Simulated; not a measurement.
Planning a run of the program on Zr3N4 (I-43d). The input:

```yaml
crystal:
  lattice:
    - [-3.37, 3.37, 3.37]
    - [3.37, -3.37, 3.37]
    - [3.37, 3.37, -3.37]
  atoms:
    - { symbol: Zr, position: [0.25, 0.625, 0.375] }
    - { symbol: Zr, position: [0.375, 0.25, 0.625] }
    - { symbol: Zr, position: [0.75, 0.875, 0.125] }
    - { symbol: Zr, position: [0.125, 0.75, 0.875] }
    - { symbol: Zr, position: [0.625, 0.375, 0.25] }
    - { symbol: Zr, position: [0.875, 0.125, 0.75] }
    - { symbol: "N", position: [0.126, 0.126, 0.126] }
    - { symbol: "N", position: [0.874, 0.5, 0.0] }
    - { symbol: "N", position: [0.5, 0.0, 0.374] }
    - { symbol: "N", position: [0.0, 0.874, 0.5] }
    - { symbol: "N", position: [0.374, 0.5, 0.0] }
    - { symbol: "N", position: [0.626, 0.626, 0.626] }
    - { symbol: "N", position: [0.0, 0.374, 0.5] }
    - { symbol: "N", position: [0.5, 0.0, 0.874] }
kpoints:
  mp_grid: { grid: [4, 4, 4] }
hamiltonian:
  xc: pbe
  pseudopotentials: { kind: paw, source: dft }
scf:
  occupations: { method: fixed }
gw:
  n_empty_bands: 390
  ecut_chi: 108
  qp_bands: [v4, c4]
  qp_kpoints: band_edges
  screening: { model: contour_deformation }
```

```sh
dft run input.yaml --threads 2 --pin off --max-ram 73728MiB --backend cuda --events-out ev --progress --plain --runs-dir out --devices 1 --max-vram 13GiB
```

Q: How long will it take on 1 × NVIDIA H100 80GB HBM3 (shared by 6 runs) with 2 threads of AMD EPYC 7R13 (Zen 3), shared host, and how much memory?

It took 36 s; on shared hardware allow 18 s to 73 s. Peak host memory was 2.4 GiB. The sizes that set the cost: 8853 plane waves a state, 8 irreducible k points, 446 bands summed, 381 plane waves in the screening and 8 SCF cycles.

The screening grows as filled bands × empty bands × pairs of k points, times the square of the screening basis for the matrix.

[Paths, hosts, dates, memory and timing lines, banners, echoed tables and standing remarks are left out of the program output.]

[Logs are printed without paths, hosts, clocks, repeated set-up lines and the standing remarks that a program may print on its own settings, such as how far it seeks lower states.]

[Runs of the session that timed out or met a known fault of the program may be left out.]

[Cells called generated may have been cut or substituted from an entry of the Crystallography Open Database or the Materials Project.]

[Hosts, paths, dates, database ids (printed as entryN), source tags and the programs' standing remarks are cut or masked in the printed files.]
